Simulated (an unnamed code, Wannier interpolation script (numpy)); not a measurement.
# MnRh: Hall response under strain

How sensitive is the Hall response of MnRh to the lattice?

Calculated with the unnamed code; PBEsol, plane waves, spinors with spin–orbit coupling; Wannier interpolation.

## 1. Set-up

The structure is tetragonal, space group P4/mmm (No. 123). The conventional cell has a = 2.779 Å, b = 2.779 Å, c = 3.560 Å, α = 90.00°, β = 90.00°, γ = 90.00°. Nearest to Mn lie 8 Rh at 2.65 Å and 4 Mn at 2.78 Å. Nearest to Rh lie 8 Mn at 2.65 Å and 4 Rh at 2.78 Å. Farther neighbours are not listed.

The cell is taken from the Crystallography Open Database. 

## 2. The state with spin–orbit coupling, the unnamed code

Without spin–orbit coupling the anomalous Hall conductivity of a collinear magnet vanishes, so the run uses two-component states. It also sets the energy scale for the windows of the Wannier step. With the coupling on, the direction of the moments lowers the symmetry and decides which components may be finite. A path through the zone is solved too, as a test for the model.

Starting order: parallel moments, majority spin along (0.00, 0.00, 1.00).

input.yaml reads:

```yaml
crystal:
  lattice:
    - [2.7789296501, 0.0, 0.0]
    - [0.0, 2.7789296501, 0.0]
    - [0.0, 0.0, 3.56]
  atoms:
    - { symbol: Mn, position: [0.0, 0.0, 0.0], spin: 3.5, spin_axis: [0.0, 0.0, 1.0] }
    - { symbol: Rh, position: [0.5, 0.5, 0.5] }
kpoints:
  mp_grid: { grid: [8, 8, 6] }
  band_path:
    path:
      - [0.0, 0.0, 0.0]
      - [0.0, 0.5, 0.0]
      - [0.5, 0.5, 0.0]
      - [0.0, 0.0, 0.0]
      - [0.0, 0.0, 0.5]
      - [0.0, 0.5, 0.5]
    npoints: 15
scf:
  occupations: { method: fermi_dirac, width: 0.05 }
  n_extra_bands: 22
  max_iter: 120
hamiltonian:
  xc: pbesol
  pseudopotentials: { kind: nc_fr }
magnetization:
  noncollinear: true
  spin_orbit: true
basis:
  ecutwfc: 1040.0
output:
  write_bands: true
  eigenvalues: true
checkpoint:
  write: ck
```

On the command line:

```console
dft run input.yaml --threads 2 --pin off --max-ram 5120MiB --backend cpu --events-out ev --progress --plain --runs-dir out
```

Numbers of over 12 decimals in the logs are rounded to 6 here.

What it wrote:

```text
Warning: basis.ecutwfc = 1040 eV is below the records' recommended 1306.14654 eV, and the density's cutoff is lower with it unless basis.ecutrho_ratio is high enough to keep the records' density cutoff: compare with a run at a higher cutoff
scf.n_extra_bands = 22 over 32 filled bands (N_el = 32.0): the run solves 54 bands
Engine: dft, aarch64-unknown-linux-gnu
Pseudopotentials: kind: nc_fr
[...]
k-point 0: bands = [... 28 lower, 18.0738, 18.5381, 19.2020, 19.3623, 19.3699, 19.5119, 20.6892, 21.4609, ... 18 higher]
  k-point 1: bands = [... 28 lower, 17.9254, 18.5852, 19.0010, 19.1076, 19.1543, 19.1629, 20.4356, 21.1087, ... 18 higher]
  k-point 2: bands = [... 28 lower, 17.6284, 18.1796, 18.3115, 18.6733, 18.7752, 18.8875, 19.0433, 19.1595, ... 18 higher]
  k-point 59: bands = [... 28 lower, 18.1953, 18.2582, 18.2752, 18.4548, 19.7830, 19.9688, 21.0067, 21.9764, ... 18 higher]
[key lines of the parts left out:]
SCF converged after 15 iterations
Magnetization: |M| = 3.5129 μB,  M = (-0.0000, +0.0000, +3.5129) μB
Free energy (F): -6149.169587 eV
Fermi energy:    18.973362 eV
```

Elapsed: 92 s, on 2 threads of Arm Neoverse V1, shared host; peak memory 0.68 GiB; 3 min of CPU time.

This step gave:

- Fermi energy: 18.97 eV
- magnetization: 3.513 μB

The run ends ferromagnetic, in the typed pattern.

The cutoff lies under the one recommended for these potentials, to save time; total energies need not be converged at it.

## 3. Wannier functions

Hall sums need up to millions of k-points, far too many to solve directly. Wannier functions carry the Hamiltonian from a coarse mesh to any point. States in the frozen window are kept exactly on the mesh, and the wide outer window gives the s and p orbitals states to project on.

Trial orbitals: Mn 4s, Mn 4p, Mn 3d, Rh 5s, Rh 5p and Rh 4d (36 spinor functions). The windows are counted from the Fermi energy of the run before: outer to 43.4 eV above it, frozen to 3.0 eV.

input.yaml, the sections that differ from step 2:

```yaml
kpoints:
  mp_grid: { grid: [8, 8, 6] }
checkpoint:
  read: ck
  post_process_only: true
output:
  wannier:
    kmesh: [5, 5, 4]
    projections:
      - { species: Mn, l: s, shell: 4 }
      - { species: Mn, l: p, shell: 4 }
      - { species: Mn, l: d, shell: 3 }
      - { species: Rh, l: s, shell: 5 }
      - { species: Rh, l: p, shell: 5 }
      - { species: Rh, l: d, shell: 4 }
    seedname: w
    disentanglement:
      window: [10.74, 62.33]
      frozen_window: [10.74, 21.97]
      conv_tol: 1.0e-07
      mix: 0.5
    minimise: true
    conv_tol: 1.0e-05
    max_iter: 1500
    write_tb: true
    ahc: { kmesh: [15, 15, 12], sigma_tolerance_s_per_cm: 25.0 }
# crystal, scf, hamiltonian, magnetization, basis: as in step 2
```

What it wrote:

```text
[...]
Mn: the file doesn't list 4p, so it is added from the neutral free atom
Rh: the file doesn't list 5p, so it is added from the neutral free atom
[...]
Crystal: 2 atoms, lattice volume = 27.492 Å³
Basis set: ecut = 1040 eV, 2091 PW (Γ)
Bands: 54, of which v1, the nominal top of the filled ones, is band 32 counted from 1 (31 counted from 0)
Symmetry: 8 space group operations + 8 with time reversal
[...]
WARN: <dir> 1430 periodic images of 1430 elements of H(R) lie 4.88e-4 to 1.95e-3 Å beyond their element's nearest image, near the 9.77e-4 Å window within which an element is shared among its images; whether they share it moves the interpolated H(k) by 3.7e-2 eV (Frobenius norm, root mean square over the Brillouin zone); at the model's own mesh points H(k) does not change
[key lines of the parts left out:]
Magnetization: |M| = 3.5129 μB,  M = (+0.0000, -0.0000, +3.5129) μB
Free energy (F): -6149.169587 eV
Fermi energy:    18.973362 eV
```

It took 6.8 min on 2 threads; peak memory 1.3 GiB; 13 min of CPU time.

This step gave:

```yaml
gauge_invariant_spread: 25.07 Å²
total_spread: 31.41 Å²
line_searches_of_the_spread: 51
subspace_iterations: 185
mean_miss_of_frozen_states_between_mesh_points: 0.004364 eV
```

The run warns that some states missed the solver's threshold; the test on the path below shows whether that reached the model.

## 4. Sums over the zone

The Berry curvature peaks sharply where spin–orbit coupling splits states near the Fermi energy, so the sum is repeated on finer meshes, and a temperature smooths the occupation step.

A script picks the subspace from the projections, lowers the spread by a short descent, and takes spin and orbital operators from the orthonormalised projections. Pairs of states closer than 0.02 eV are damped in the spin and orbital sums (the key broadening serves the optics alone). Meshes are rounded to multiples of the Wannier mesh, and the results are averaged over the point group, which imposes its zeros and equalities. The tops of the windows are set anew from the energies on the Wannier mesh. The key l_leaves_out drops the listed p shells from the orbital operator. Vectors are given as (σ_yz, σ_zx, σ_xy). The axis is that of the majority spin, which the programs print as a positive magnetization (up less down electrons); the magnetic moment of electrons points against their spin, so papers that count along it give the other sign.

berry.in reads:

```
seed = w
model = projections
fermi_energy = 18.97336
temperature = 300
threads = 2
electrons = 16
moments = 0.000 0.000 3.101  -0.000 0.000 0.170
meshes = 20 20 16  35 35 28  55 55 44
reduce_mesh = true
outer_window = 10.74 62.28
frozen_window = 10.74 21.97
subspace_iterations = 15
spread_steps = 150
start = atomic
l_leaves_out = 2 5  # p shells of the metals
broadening = 0.2
plane = -0.0 -0.5 -0.5  0 1 0  0 0 1
plane_points = 61
node_window = 0.2
node_mesh = 14
tight_binding_limit = true
bands_file = bands.tsv
path = 0 0 0  0 0.5 0  0.5 0.5 0  0 0 0  0 0 0.5  0 0.5 0.5
check_window = 1.5
```

On the command line:

```console
python berry.py berry.in
```

What it wrote:

```text
Wannier interpolation of Berry-phase quantities

 bands 88, functions 36, k-points 100 (5 5 4), neighbours 6
 states in the outer window: 64 to 71; frozen: 20 to 24
 subspace: Omega_I = 25.0614 A^2 after 15 iterations; least singular value of the projections 5.30e-02; spread descent 59 steps; share on the trial orbitals 0.9883
 total spread 40.6316 A^2
   n      centre (A)                     spread (A^2)
   1   -0.0001   -0.0001   -0.0001     1.4100
   2    0.0002   -0.0002    0.0002     1.4331
   3    0.0000    0.0000    0.0001     1.7263
   4    0.0000    0.0000   -0.0005     1.7953
   5    0.0001    0.0000    0.0000     1.6164
   6   -0.0003    0.0000    0.0000     1.7404
[...]
sums are averaged over 16 operations of the point group (8 with time reversal)
 Fermi level of the model for 16 electrons at 300 K: 18.9788 eV (+5 meV from the typed one)

 bands on the path within 1.5 eV of the Fermi level: miss against the run's own, r.m.s. 13.8 meV, largest 101 meV (1190 levels)
 model ready after 17 s

 anomalous Hall conductivity at the Fermi level (S/cm)
   mesh            T = 0: yz          zx          xy    |  T: yz          zx          xy       seconds   points summed
   20   20   16          0.0         0.0     -1307.6  |         0.0         0.0     -1012.9      10.2      6400
   35   35   28          0.0         0.0      -956.4  |         0.0         0.0      -336.5       6.1      4000
   55   55   44          0.0         0.0     -1036.4  |         0.0         0.0     -1054.9      18.3     12600
 mesh 20 20 16: spin Hall z:xy x:yz y:zx     377.5    2211.7     -51.5; orbital    2072.2    2291.0    2045.9; Nernst   0.000   0.000  -1.502
 mesh 35 35 28: spin Hall z:xy x:yz y:zx     373.9    2108.3      99.5; orbital    2144.7    2252.1    2408.7; Nernst   0.000   0.000   9.296
 mesh 55 55 44: spin Hall z:xy x:yz y:zx     425.0    2286.2     111.2; orbital    2131.2    2220.4    2366.9; Nernst   0.000   0.000   0.889
 without the off-diagonal position elements, mesh 35 35 28, at T:         0.0         0.0      -332.4
 largest part removed by the averaging on the shifted mesh 20 20 16 (noise of model and mesh): ahc 75, shc 205, ohc 418

 at the Fermi level, T = 300 K: states below 16.000, density of states 2.518 /eV a cell
 anomalous Nernst conductivity yz zx xy (A/(m K)):     0.000     0.000     0.889
 plasma energies xx yy zz (eV):    6.040    6.040    6.799
 spin moment of the model (muB):    0.000    0.000    3.461
 orbital moment about the atoms (muB):   0.0000   0.0000   0.0204
 spin Hall conductivity ((hbar/e) S/cm); rows current, columns field
   x         0.0        0.0        0.0
             0.0        0.0     2286.2
             0.0     -111.2        0.0
   y         0.0        0.0    -2286.2
             0.0        0.0        0.0
           111.2        0.0        0.0
   z         0.0      425.0        0.0
          -425.0        0.0        0.0
             0.0        0.0        0.0
 orbital (atom-centred) Hall conductivity ((hbar/e) S/cm); rows current, columns field
   x         0.0        0.0        0.0
             0.0        0.0     2220.4
             0.0    -2366.9        0.0
   y         0.0        0.0    -2220.4
             0.0        0.0        0.0
          2366.9        0.0        0.0
   z         0.0     2131.2        0.0
         -2131.2        0.0        0.0
             0.0        0.0        0.0
[...]
curvature map on 61 x 61 points: largest |Omega| x y z (A^2)        0.0     3718.5     1406.8

 touching points of neighbouring bands within 0.2 eV: 40 found (11 s; the search isn't exhaustive)
    k (fractional)              lower band  E-EF (eV)  Chern number
  -0.1328  -0.4937   0.5000       16       0.174 line or unresolved
  -0.4937  -0.1328  -0.5000       16       0.174 line or unresolved
   0.0000   0.0000  -0.4169       19      -0.188       +1
  -0.4119  -0.4254   0.0000       11      -0.112 line or unresolved
   0.0000   0.0000  -0.2053       17       0.084 line or unresolved
  -0.4377   0.4351   0.0000       12       0.199 line or unresolved
   0.4351  -0.4377   0.0000       12       0.199 line or unresolved
   0.5000   0.5000   0.0795       11       0.055       +1
   0.4239  -0.4239   0.1073       13      -0.071       +1
  -0.4239   0.4239   0.1073       13      -0.071       +1
   0.4358   0.0287  -0.5000       15      -0.008 line or unresolved
   0.0287   0.4358   0.5000       15      -0.008 line or unresolved
   0.4239  -0.4239  -0.1073       13      -0.071       -1
  -0.4239   0.4239  -0.1073       13      -0.071       -1
   0.3935   0.0000   0.2071       17      -0.027       +1
   0.0000   0.3935   0.2071       17      -0.027       +1
   0.0284  -0.0623   0.0000       15       0.122 line or unresolved
  -0.0623   0.0284   0.0000       15       0.122 line or unresolved
  -0.4239  -0.4239   0.1073       13      -0.071       +1
  -0.3692  -0.3692   0.3845       16       0.001 line or unresolved
  -0.3935   0.0000   0.2071       17      -0.027       +1
   0.0000  -0.3935   0.2071       17      -0.027       +1
  -0.0448   0.0000   0.3660       19      -0.091       +1
   0.0000  -0.0448   0.3660       19      -0.091       +1
   0.0101   0.0711   0.0000       15       0.113 line or unresolved
   0.0711   0.0101   0.0000       15       0.113 line or unresolved
  -0.2542  -0.0065   0.5000       17       0.032 line or unresolved
  -0.0065  -0.2542   0.5000       17       0.032 line or unresolved
   0.2572  -0.0061  -0.5000       17       0.040 line or unresolved
  -0.0061   0.2573   0.5000       17       0.041 line or unresolved
  -0.4239  -0.4239  -0.1073       13      -0.071       -1
  -0.3692   0.3692  -0.3845       16       0.001 line or unresolved
   0.3692  -0.3692  -0.3845       16       0.001 line or unresolved
   0.3935   0.0000  -0.2071       17      -0.027       -1
   0.0000   0.3935  -0.2071       17      -0.027       -1
  -0.4320   0.0000  -0.2978       17       0.134       +1
   0.0000  -0.4320  -0.2978       17       0.134       +1
   0.0000   0.0000  -0.1282       15       0.166       +1
  -0.3497  -0.1026   0.3103       16       0.028       +1
  -0.1026  -0.3497   0.3103       16       0.028       +1

 done after 72 s
```

The job ended after 73 s (2 threads; peak memory 0.43 GiB; 1.9 min of CPU time).

The model follows the run's bands within 1.5 eV of the Fermi energy to 14 meV r.m.s. and 101 meV at worst, inside the 50 and 400 meV that were set as limits.

On the meshes from coarse to fine the Hall conductivity along the spin axis at 300 K reads -1013, -337 and -1055 S/cm. The last step changes it by about 68 %, so the sum is not converged.

On the meshes from coarse to fine the spin Hall component z:xy at 300 K reads 378, 374 and 425 (hbar/e) S/cm. The last step changes it by about 12 %, so the sum is not converged.

T = 300 K, mesh [55, 55, 44]. Table of anomalous Hall conductivity, xy by shift of the Fermi energy, zero at the neutral filling:

| shift of the Fermi energy (eV) | anomalous Hall conductivity, xy (S/cm) |
| --- | --- |
| -1.50 | 1048 |
| -1.40 | 1247 |
| -1.30 | 998 |
| -1.20 | 530 |
| -1.10 | 288 |
| -1.00 | -88.2 |
| -0.90 | -388 |
| -0.80 | -438 |
| -0.65 | -670 |
| -0.55 | -1246 |
| -0.45 | -1361 |
| -0.35 | -1260 |
| -0.25 | -1378 |
| -0.15 | -1247 |
| -0.05 | -1098 |
| 0.00 | -1055 |
| 0.05 | -1228 |
| 0.15 | -1470 |
| 0.25 | -1231 |
| 0.35 | -1022 |
| 0.45 | -737 |
| 0.55 | -530 |
| 0.65 | -598 |
| 0.80 | -568 |
| 0.90 | -444 |
| 1.00 | -410 |
| 1.10 | -315 |
| 1.20 | -158 |
| 1.30 | -87.3 |
| 1.40 | -81.1 |
| 1.50 | -67.7 |

T = 300 K, mesh [55, 55, 44]. Table of spin Hall conductivity, z:xy by shift of the Fermi energy, zero at the neutral filling:

| shift of the Fermi energy (eV) | spin Hall conductivity, z:xy ((hbar/e) S/cm) |
| --- | --- |
| -1.50 | 11.3 |
| -1.40 | 26.4 |
| -1.35 | -50 |
| -1.25 | -78.6 |
| -1.20 | -15 |
| -1.10 | -12.1 |
| -1.00 | -98.7 |
| -0.95 | -141 |
| -0.85 | -269 |
| -0.75 | -189 |
| -0.70 | -28 |
| -0.60 | 238 |
| -0.55 | 354 |
| -0.45 | 579 |
| -0.35 | 562 |
| -0.30 | 564 |
| -0.20 | 482 |
| -0.10 | 417 |
| -0.05 | 431 |
| 0.00 | 425 |
| 0.05 | 449 |
| 0.10 | 513 |
| 0.20 | 542 |
| 0.30 | 436 |
| 0.35 | 383 |
| 0.45 | 357 |
| 0.55 | 271 |
| 0.60 | 224 |
| 0.70 | 168 |
| 0.75 | 200 |
| 0.85 | 184 |
| 0.95 | 137 |
| 1.00 | 131 |
| 1.10 | 124 |
| 1.20 | 117 |
| 1.25 | 139 |
| 1.35 | 207 |
| 1.40 | 246 |
| 1.50 | 183 |

## 5. The state with spin–orbit coupling, the unnamed code

The cell is changed (volume strain +0.060, counted from the unstrained cell), and the chain is run anew.

Starting order: parallel moments, majority spin along (0.00, 0.00, 1.00).

The cell differs from the one that the last finished run ended in (a 2.779 → 2.833 Å, b 2.779 → 2.833 Å, c 3.560 → 3.630 Å).

input.yaml, the sections that differ from step 3:

```yaml
crystal:
  lattice:
    - [2.8334323, 0.0, 0.0]
    - [0.0, 2.8334323, 0.0]
    - [0.0, 0.0, 3.62982165]
  atoms:
    - { symbol: Mn, position: [0.0, 0.0, 0.0], spin: 3.5, spin_axis: [0.0, 0.0, 1.0] }
    - { symbol: Rh, position: [0.5, 0.5, 0.5] }
kpoints:
  mp_grid: { grid: [7, 7, 6] }
  band_path:
    path:
      - [0.0, 0.0, 0.0]
      - [0.0, 0.5, 0.0]
      - [0.5, 0.5, 0.0]
      - [0.0, 0.0, 0.0]
      - [0.0, 0.0, 0.5]
      - [0.0, 0.5, 0.5]
    npoints: 15
output:
  write_bands: true
  eigenvalues: true
checkpoint:
  write: ck
# scf, hamiltonian, magnetization, basis: as in step 3
```

On the command line:

```console
dft run input.yaml --threads 2 --pin off --max-ram 5120MiB --backend cpu --events-out ev --progress --plain --runs-dir out
```

What it wrote:

```text
[...]
Crystal: 2 atoms, lattice volume = 29.141 Å³
Basis set: ecut = 1040 eV, 2259 PW (Γ)
Bands: 54, of which v1, the nominal top of the filled ones, is band 32 counted from 1 (31 counted from 0)
Symmetry: 8 space group operations + 8 with time reversal
[...]
k-points: 40 of 294 (time reversal used)
[...]
k-point 0: bands = [... 28 lower, 16.7061, 17.2471, 17.8220, 17.8980, 18.0502, 18.1443, 19.3642, 20.0994, ... 18 higher]
  k-point 1: bands = [... 28 lower, 16.5776, 17.2839, 17.5713, 17.7371, 17.7457, 17.9559, 19.1119, 19.7869, ... 18 higher]
  k-point 2: bands = [... 28 lower, 16.3656, 16.8318, 16.9709, 17.4236, 17.5622, 17.5714, 17.6681, 17.8103, ... 18 higher]
  k-point 39: bands = [... 28 lower, 16.8318, 16.8989, 16.9061, 17.1639, 18.1289, 18.5853, 19.7081, 20.4233, ... 18 higher]
[key lines of the parts left out:]
SCF converged after 13 iterations
Magnetization: |M| = 3.6216 μB,  M = (+0.0000, +0.0000, +3.6216) μB
Free energy (F): -6149.051605 eV
Fermi energy:    17.656326 eV
```

Wall time 59 s (2 threads); peak memory 0.65 GiB; 1.9 min of CPU time.

Read from the output:

```yaml
fermi_energy: 17.66 eV
magnetization: 3.622 μB
```

The run ends ferromagnetic, in the typed pattern.

## 6. Wannier functions

The Wannier step is made anew for this run.

Trial orbitals: Mn 4s, Mn 4p, Mn 3d, Rh 5s, Rh 5p and Rh 4d (36 spinor functions). The windows are counted from the Fermi energy of the run before: outer to 41.7 eV above it, frozen to 3.0 eV.

input.yaml, the sections that differ from step 5:

```yaml
kpoints:
  mp_grid: { grid: [7, 7, 6] }
checkpoint:
  read: ck
  post_process_only: true
output:
  wannier:
    kmesh: [5, 5, 4]
    projections:
      - { species: Mn, l: s, shell: 4 }
      - { species: Mn, l: p, shell: 4 }
      - { species: Mn, l: d, shell: 3 }
      - { species: Rh, l: s, shell: 5 }
      - { species: Rh, l: p, shell: 5 }
      - { species: Rh, l: d, shell: 4 }
    seedname: w
    disentanglement: { window: [9.74, 59.36], frozen_window: [9.74, 20.66] }
# crystal, scf, hamiltonian, magnetization, basis: as in step 5
```

What it wrote:

```text
[...]
Mn: the file doesn't list 4p, so it is added from the neutral free atom
Rh: the file doesn't list 5p, so it is added from the neutral free atom
[...]
Crystal: 2 atoms, lattice volume = 29.141 Å³
Basis set: ecut = 1040 eV, 2259 PW (Γ)
Bands: 54, of which v1, the nominal top of the filled ones, is band 32 counted from 1 (31 counted from 0)
Symmetry: 8 space group operations + 8 with time reversal
[...]
--- Band table (eV; the first three rows and the last of 40) ---
  k-point 0: bands = [... 28 lower, 16.7061, 17.2471, 17.8220, 17.8980, 18.0502, 18.1443, 19.3642, 20.0994, ... 18 higher]
  k-point 1: bands = [... 28 lower, 16.5776, 17.2839, 17.5713, 17.7371, 17.7457, 17.9559, 19.1119, 19.7869, ... 18 higher]
  k-point 2: bands = [... 28 lower, 16.3656, 16.8318, 16.9709, 17.4236, 17.5622, 17.5714, 17.6681, 17.8103, ... 18 higher]
  k-point 39: bands = [... 28 lower, 16.8318, 16.8989, 16.9061, 17.1639, 18.1289, 18.5853, 19.7081, 20.4233, ... 18 higher]
[key lines of the parts left out:]
Magnetization: |M| = 3.6216 μB,  M = (-0.0000, +0.0000, +3.6216) μB
Free energy (F): -6149.051605 eV
Fermi energy:    17.656326 eV
```

The job ended after 2.3 min (2 threads; peak memory 1.4 GiB).

The run warns that some states missed the solver's threshold; the test on the path below shows whether that reached the model.

The run wrote the overlaps, projections and energies for the next step.

[end of part 1 of 2]

[Logs and program files are shortened in this print: banners, set-up blocks, solver, clock and traceback lines can be left out without a mark of their own.]

[Logs are printed without paths, hosts, clocks, repeated set-up lines and the standing remarks that a program may print on its own settings, such as how far it seeks lower states.]

[Hosts, paths, dates, database ids (printed as entryN), source tags and the programs' standing remarks are cut or masked in the printed files.]

[Where a cell is said to come from a database of computed structures, the database is the Materials Project.]

[Lattice constants of own cells that a recipe calls measured were typed without a cited source.]
